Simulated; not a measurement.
# The substitutional impurity Na_Al in AlN (F-43m) at charge −2, part 2 of 2

Aim: the structure, spin and electronic states of Na_Al in AlN (F-43m) with charge −2. The model is a cell of 54 host atoms with 1 Al taken out and 1 Na put in.

Plane-wave PAW DFT, r2SCAN; relaxation and single points of a defect supercell at fixed charge in a uniform background.

So far: Set-up; Geometry, r2SCAN.

## 3. Single point on the relaxed structure

Level of this step: plane-wave PAW DFT, r2SCAN; single point of a charged defect supercell on the structure relaxed with r2SCAN; PAW set soft_1.

The relaxed structure is kept and the sampling changed to a 2×2×2 shifted mesh. This run also reports how far each state near the gap is spread.

The sampling is now a 2×2×2 shifted mesh.

File qm2.point/input.yaml:

```yaml
crystal:
  checkpoint: "../qm2.relax.run"
  host: checkpoint
total_charge: -2
basis:
  ecutwfc: 500
  xc_grid: 2
hamiltonian:
  xc: r2scan
  pseudopotentials: { kind: paw, paw: { folder: soft_1 } }
kpoints:
  mp_grid: { grid: [2, 2, 2], shift: [0.5, 0.5, 0.5] }
scf:
  occupations: { method: fermi_dirac, width: 0.01 }
  max_iter: 60
output:
  forces: true
  eigenvalues: true
  charged_corrections:
    epsilon: 4.64
    static_epsilon: 8.51
    defect_position: [0.333333, 0.666667, 0.666667]
  eigenstates: { localisation: true }
  populations: true
  band_densities: [{ bands: [v1, v1] }, { bands: [c1, c1] }]
  write_density: true
  write_potential: true
  volumetric_format: npy
  elf: true
checkpoint:
  read: "../qm2.relax.run"
  write: "../qm2.point.run"
  compress: false
  write_wavefunctions: false
  write_every: 100000
```

Started as:

```console
dft run input.yaml --threads 4 --pin off --max-ram 7536MiB --backend cpu --events-out ev --progress --plain --runs-dir out
```

Numbers of over 12 decimals in the logs are rounded to 6 here.

Output:

```text
[...]
crystal.checkpoint: the structure is that of <dir>, a `relax` run, at its step 6: its result, under r2scan at a charge of -2 e; 54 atoms read, 0 with a starting moment; crystal.structure_sha256 for this input is
[...]
Crystal: 54 atoms, lattice volume = 563.102 Å³
Basis set: ecut = 500 eV, 14331 PW (Γ), exchange–correlation on 144×144×144 points (8 copies of the dense FFT grid, shifted against one another)
Bands: 166, of which v1, the nominal top of the filled ones, is band 112 counted from 1 (111 counted from 0)
Symmetry: 1 space group operations
[...]
k-points: 4 of 8 (time reversal used)
[...]
SCF iter   7: F=-25993.026737 eV  HF=-25993.026737 eV  |F-HF|=3.35e-9  |Δ(HF+E_count)|=   3.54e-8  Δρ=1.28e-6  dr2=8.65e-9  dr2_τ=8.05e-10  ethr=4.46e-11  ⟨swp⟩=16.5  Hψ=4687  notcnv=0
SCF 1 converged in 7 iterations: F = -25993.026737 eV  dr2 = 8.65e-9
[...]
SCF converged after 7 iterations
Free energy (F): -25993.026737 eV
[...]
Internal energy: -25993.026737 eV  (E = F + TS)
E sigma→0 (E₀):  -25993.026737 eV
Fermi energy:    9.415466 eV
[...]
--- Forces (eV/Å), atoms counted from 1 ---
  atom   1  Al     0.03981073     0.04601833     0.04756441
  atom   2  N     -0.04763617    -0.04158266    -0.03806726
  [... 15 atoms left out ...]
  atom  18  N     -0.08939650     0.02515698     0.02351620
  [... 2 atoms left out ...]
  atom  21  Al     0.06302648     0.02480546     0.03616967
  [... 1 atom left out ...]
  atom  23  Al     0.04495396     0.00632067     0.04334786
  [... 6 atoms left out ...]
  atom  30  N      0.02375499    -0.08621862     0.02192882
  atom  31  Al     0.04701899     0.04009042     0.00764595
  [... 2 atoms left out ...]
  atom  34  N      0.02093699     0.02585486    -0.08790532
  atom  35  Na     0.03553884     0.03398389     0.03613768
  atom  36  N     -0.12740099    -0.12262680    -0.12686870
  [... 14 atoms left out ...]
  atom  51  Al     0.02754585     0.05820708     0.03922836
  [... 1 atom left out ...]
  atom  53  Al     0.00787537     0.04347959     0.04580948
  [... 1 atom left out ...]
  max |Σ_I F_I| component: 1.64e-2 eV/Å
--- Charged-cell corrections in eV (Makov–Payne, q = -2.000 e, ε = 4.640 of the electrons, 8.510 with the ions) ---
[...]
E_corr1          = +2.170906  (monopole, q²α_M/2εL)
  F Makov-Payne    = n/a  (the rows are of the electrons' constant alone; dft place-levels tells what screens the charge)
[...]
--- Band table (eV) ---
[...]
[... further k-points left out ...]
--- Löwdin populations: 54 sites ---
  site symbol       q [e]
     0     Al      1.9107
     1      N      6.0584
  [... 15 atoms left out ...]
    17      N      6.1652
  [... 2 atoms left out ...]
    20     Al      1.9241
  [... 1 atom left out ...]
    22     Al      1.9235
  [... 6 atoms left out ...]
    29      N      6.1652
    30     Al      1.9235
  [... 2 atoms left out ...]
    33      N      6.1652
    34     Na      8.2131
    35      N      6.1652
  [... 14 atoms left out ...]
    50     Al      1.9241
  [... 1 atom left out ...]
    52     Al      1.9235
  [... 1 atom left out ...]
  spilling = 0.008120 (of n_electrons = 224.000000)
--- Band densities, each state counted as filled ---
  window                                       electrons  max residual (eV)  cut levels
  bands: [v1, v1]                               2.000000             1.0e-9           1
  bands: [c1, c1]                               2.000000             1.5e-4           0
```

Wall time 78 s (4 threads of Arm Neoverse N1, shared host); peak memory 2.5 GiB; 5 min of CPU time.

In the SCF lines HF is the Harris–Foulkes energy and dr2 the Hartree energy of the density residual, in eV; the loop may stop once dr2 is under the threshold and the program's other checks hold. Hψ counts applications of the Hamiltonian.

Under r2SCAN at a 2×2×2 shifted mesh the largest force component on this structure is 0.13 eV/Å, so it isn't at rest in these settings.

States next to the filling edge at the first k-point, on the run's own zero (eigenstates.tsv). The participation number counts the atoms that a state is spread over, of 54; bands count from 0.

| spin | band | energy (eV) | occupation | participation | largest share on | share |
| --- | --- | --- | --- | --- | --- | --- |
| both | 106 | 6.366 | 2.00 | 17.0 | N30 | 0.11 |
| both | 107 | 6.481 | 2.00 | 22.4 | N36 | 0.13 |
| both | 108 | 6.482 | 2.00 | 22.4 | N36 | 0.13 |
| both | 109 | 7.582 | 2.00 | 3.5 | N36 | 0.52 |
| both | 110 | 7.817 | 2.00 | 4.4 | N30 | 0.43 |
| both | 111 | 7.817 | 2.00 | 4.4 | N34 | 0.34 |
| both | 112 | 11.678 | 0.00 | 47.7 | Al37 | 0.03 |
| both | 113 | 11.788 | 0.00 | 47.9 | Al1 | 0.03 |
| both | 114 | 11.789 | 0.00 | 47.9 | Al39 | 0.03 |
| both | 115 | 11.941 | 0.00 | 51.5 | N2 | 0.03 |
| both | 116 | 12.509 | 0.00 | 45.1 | Al41 | 0.03 |

Under r2SCAN at the first k-point of a 2×2×2 shifted mesh, the highest filled state is spread over 4 of 54 atoms, and the lowest empty one, 3.86 eV above it, is spread over 48 of 54 atoms.

Valence electrons by atom (Löwdin), nearest atoms first, with the excess over far atoms of the same element, which can also hold differences between inequivalent host sites (the log counts sites from 0):

```csv
atom,distance from the centre (Å),electrons,excess
Na35,0.01,8.213,-
N34,2.13,6.165,0.099
N36,2.13,6.165,0.099
N30,2.13,6.165,0.099
N18,2.14,6.165,0.099
Al53,3.07,1.924,0.015
Al23,3.07,1.923,0.015
Al51,3.08,1.924,0.016
```

Smooth density of the highest filled band in the ac plane at fractional y = 0.667, through the centre, with atoms of Al and Na within 0.45 Å of it.

Values in units of 1e-2 Å⁻³, 13 rows by 16 columns, each cell a mean:
```
0.1 0.2 0.1 0.0 0.0 0.0 0.0 0.1 0.1 0.0 0.0 0.0 0.1 0.1 0.2 0.3
0.7 0.9 1.1 0.3 0.0 0.1 0.1 0.1 0.0 0.0 0.1 0.1 0.1 0.0 0.3 1.1
0.7 3.9 6.0 1.6 0.1 0.0 0.1 0.2 0.1 0.1 0.2 0.3 0.2 0.4 0.1 0.8
0.1 2.2 6.2 2.6 1.0 1.6 0.1 0.1 0.1 0.1 0.1 0.2 0.1 0.4 0.3 0.1
0.0 0.4 1.3 1.0 0.4 2.9 1.2 0.0 0.0 0.0 0.0 0.0 0.0 0.0 0.1 0.0
0.0 0.0 0.1 0.1 0.3 1.0 1.4 0.8 0.3 0.0 0.0 0.0 0.0 0.0 0.0 0.0
0.0 0.1 0.0 0.0 0.4 2.2 6.5 5.7 1.5 0.3 0.0 0.0 0.0 0.0 0.0 0.0
0.0 0.0 0.1 0.0 0.1 0.6 2.3 3.6 1.2 0.3 0.1 0.0 0.1 0.0 0.0 0.0
0.0 0.0 0.0 0.0 0.0 0.0 0.2 0.9 1.2 0.5 0.0 0.0 0.0 0.0 0.0 0.0
0.0 0.0 0.0 0.0 0.0 0.1 0.1 0.3 0.7 0.4 0.2 0.4 0.2 0.0 0.0 0.0
0.0 0.0 0.0 0.0 0.0 0.1 0.5 0.3 0.1 0.0 0.3 1.3 0.7 0.1 0.0 0.0
0.0 0.1 0.0 0.0 0.0 0.0 0.1 0.3 0.1 0.0 0.1 0.4 0.5 0.8 0.4 0.0
0.0 0.0 0.0 0.0 0.0 0.0 0.2 0.3 0.1 0.0 0.0 0.0 0.3 1.1 0.7 0.1
```
Columns run along a (9.3 Å), rows up along c (9.3 Å). Atoms in or near the plane, at fractional coordinates: Al at (0.00, 0.00), Al at (0.00, 0.33), Al at (0.00, 0.67), Al at (0.33, 0.00), Al at (0.33, 0.33), Na at (0.33, 0.67), Al at (0.66, 0.00), Al at (0.66, 0.33), Al at (0.66, 0.67).

Smooth density of the lowest empty band in the ac plane at fractional y = 0.667, through the centre, with atoms of Al and Na within 0.45 Å of it.

Ten steps, logarithmic in the rise over the least value, from '0' (0.02 × 1e-2 Å⁻³) to '9' (1.05 × 1e-2 Å⁻³), each cell a mean:
```
15788888514678887426787764
45788999864678898756888876
55788888875567888866788876
44667777776446788776677876
43455566655534677765567776
44553333334554456655555666
35665303431456643346776543
05787635762357774047888863
25898764563367887447999997
65899886431367898757999998
75689988641367899865799998
75578998864357888875678998
75567899876457888876567888
65565688876556788765555777
44555555565434565544566554
03677775113445542036788762
24788898624666665247899987
64789999864677777547999998
75689999975678887656899999
86568999986567888764789999
76556899986567788776578999
75565678886556677777656888
44566655655566654456765555
04778875114677763036776641
```
Columns run along a (9.3 Å), rows up along c (9.3 Å). Atoms in or near the plane, at fractional coordinates: Al at (0.00, 0.00), Al at (0.00, 0.33), Al at (0.00, 0.67), Al at (0.33, 0.00), Al at (0.33, 0.33), Na at (0.33, 0.67), Al at (0.66, 0.00), Al at (0.66, 0.33), Al at (0.66, 0.67).

Valence density in the ac plane at fractional y = 0.667, through the centre, with atoms of Al and Na within 0.45 Å of it. It is the smooth field of the valence electrons, not physical close to the nuclei.

Values in e/Å³, 13 rows by 16 columns, each cell a mean:
```
 0  0  0  0  0  0  0  0  0  0  0  0  0  0  0  0
 1  0  0  0  0  0  1  0  0  0  0  0  0  0  0  0
 1  1  0  0  0  0  1  1  1  0  0  1  1  1  0  0
 0  1  0  0  3  6  1  0  1  0  0  0  1  1  0  0
 0  0  0  0  2 13  4  0  0  0  0  0  0  0  0  0
 0  0  0  0  0  0  1  0  0  0  0  0  0  0  0  0
 1  1  1  0  0  0  0  0  0  0  0  1  1  0  0  0
 0  1  1  0  0  0  1  1  1  0  0  1  1  1  0  0
 0  0  0  0  0  0  0  0  0  0  0  0  0  0  0  0
 0  0  0  0  0  0  0  0  0  0  0  0  0  0  0  0
 0  1  0  0  0  0  1  1  0  0  0  1  1  0  0  0
 0  1  1  0  0  0  1  1  1  0  0  1  1  1  0  0
 0  0  1  0  0  0  0  1  1  0  0  0  1  1  0  0
```
Columns run along a (9.3 Å), rows up along c (9.3 Å). Atoms in or near the plane, at fractional coordinates: Al at (0.00, 0.00), Al at (0.00, 0.33), Al at (0.00, 0.67), Al at (0.33, 0.00), Al at (0.33, 0.33), Na at (0.33, 0.67), Al at (0.66, 0.00), Al at (0.66, 0.33), Al at (0.66, 0.67).

From the caveats of place-levels on the r2SCAN run of this state at a 2×2×2 shifted mesh, each cut to its opening words:

- charge −2: it parts from the run that its charge is read beside by 2 carriers, of which the mean alone is read, by its potential at epsilon 4.64, taken for that of held [...]
- charge −2: its alignment with the host at atomic sites is doubtful: the mean over the far sites moves by +0.3800 eV from their farther parts to their nearer, more than [...]

## 4. Outcome

| Item | Value |
| --- | --- |
| charge | −2 |
| total moment | none, the run has no spin polarisation |
| energy gained in the first finished relaxation of this state as set up | 3.92 eV, from the randomly displaced start |
| largest displacement from the ideal sites | 0.24 Å |
| neighbours of Na35 | N 2.13, N 2.13, N 2.13, N 2.14, Al 3.08, Al 3.08, Al 3.08, Al 3.08, Al 3.08, Al 3.08, Al 3.08, Al 3.08, Al 3.08, Al 3.08 Å |
| correction by place-levels, image charge and alignment (r2SCAN) | 1.21 eV |
| move of Na35 off its site | 0.00 Å |
| highest filled state at the first k-point | spread over 4 of 54 atoms |
| lowest empty state at the first k-point | 3.86 eV above it, spread over 48 of 54 atoms |

**Reading.** At charge −2 the cell relaxes by 3.92 eV from its start (a figure that depends in part on that start) in its first finished relaxation; after the last one (r2SCAN) atoms stand up to 0.24 Å from the ideal sites; at the first k-point the highest filled state is spread over 4 of 54 atoms and the lowest empty one lies 3.86 eV above it. place-levels (r2SCAN) holds charge −2 at 0 μB, and puts (−1/−2) at 1.94 eV above the valence top, with a gap of 3.92 eV. The energy fell by 3.915 eV from the randomly displaced start; against the sites as typed, N36 ends farthest off, by 0.24 Å, once the mean shift is taken out. Against a neutral run at the same places, place-levels reads the difference in charge as narrow (1.26 Å where it is widest against the cell, wide from 1.31 Å); the carrier so read can be that of either run. What this leaves open: r2SCAN makes the gap too small and tends to spread out bound carriers; force components of up to 0.13 eV/Å remain in a run at the final settings.

[Logs are printed without paths, hosts, clocks, repeated set-up lines and the standing remarks that a program may print on its own settings, such as how far it seeks lower states.]

[Hosts, paths, dates, database ids (printed as entryN), source tags and the programs' standing remarks are cut or masked in the printed files.]

[A defect's name tells the site on which it was built; relaxed atoms can leave that site.]

[For some hosts the program warned that the k-mesh of the response run may be too coarse for force constants and the static dielectric constant; such warnings are not shown here.]
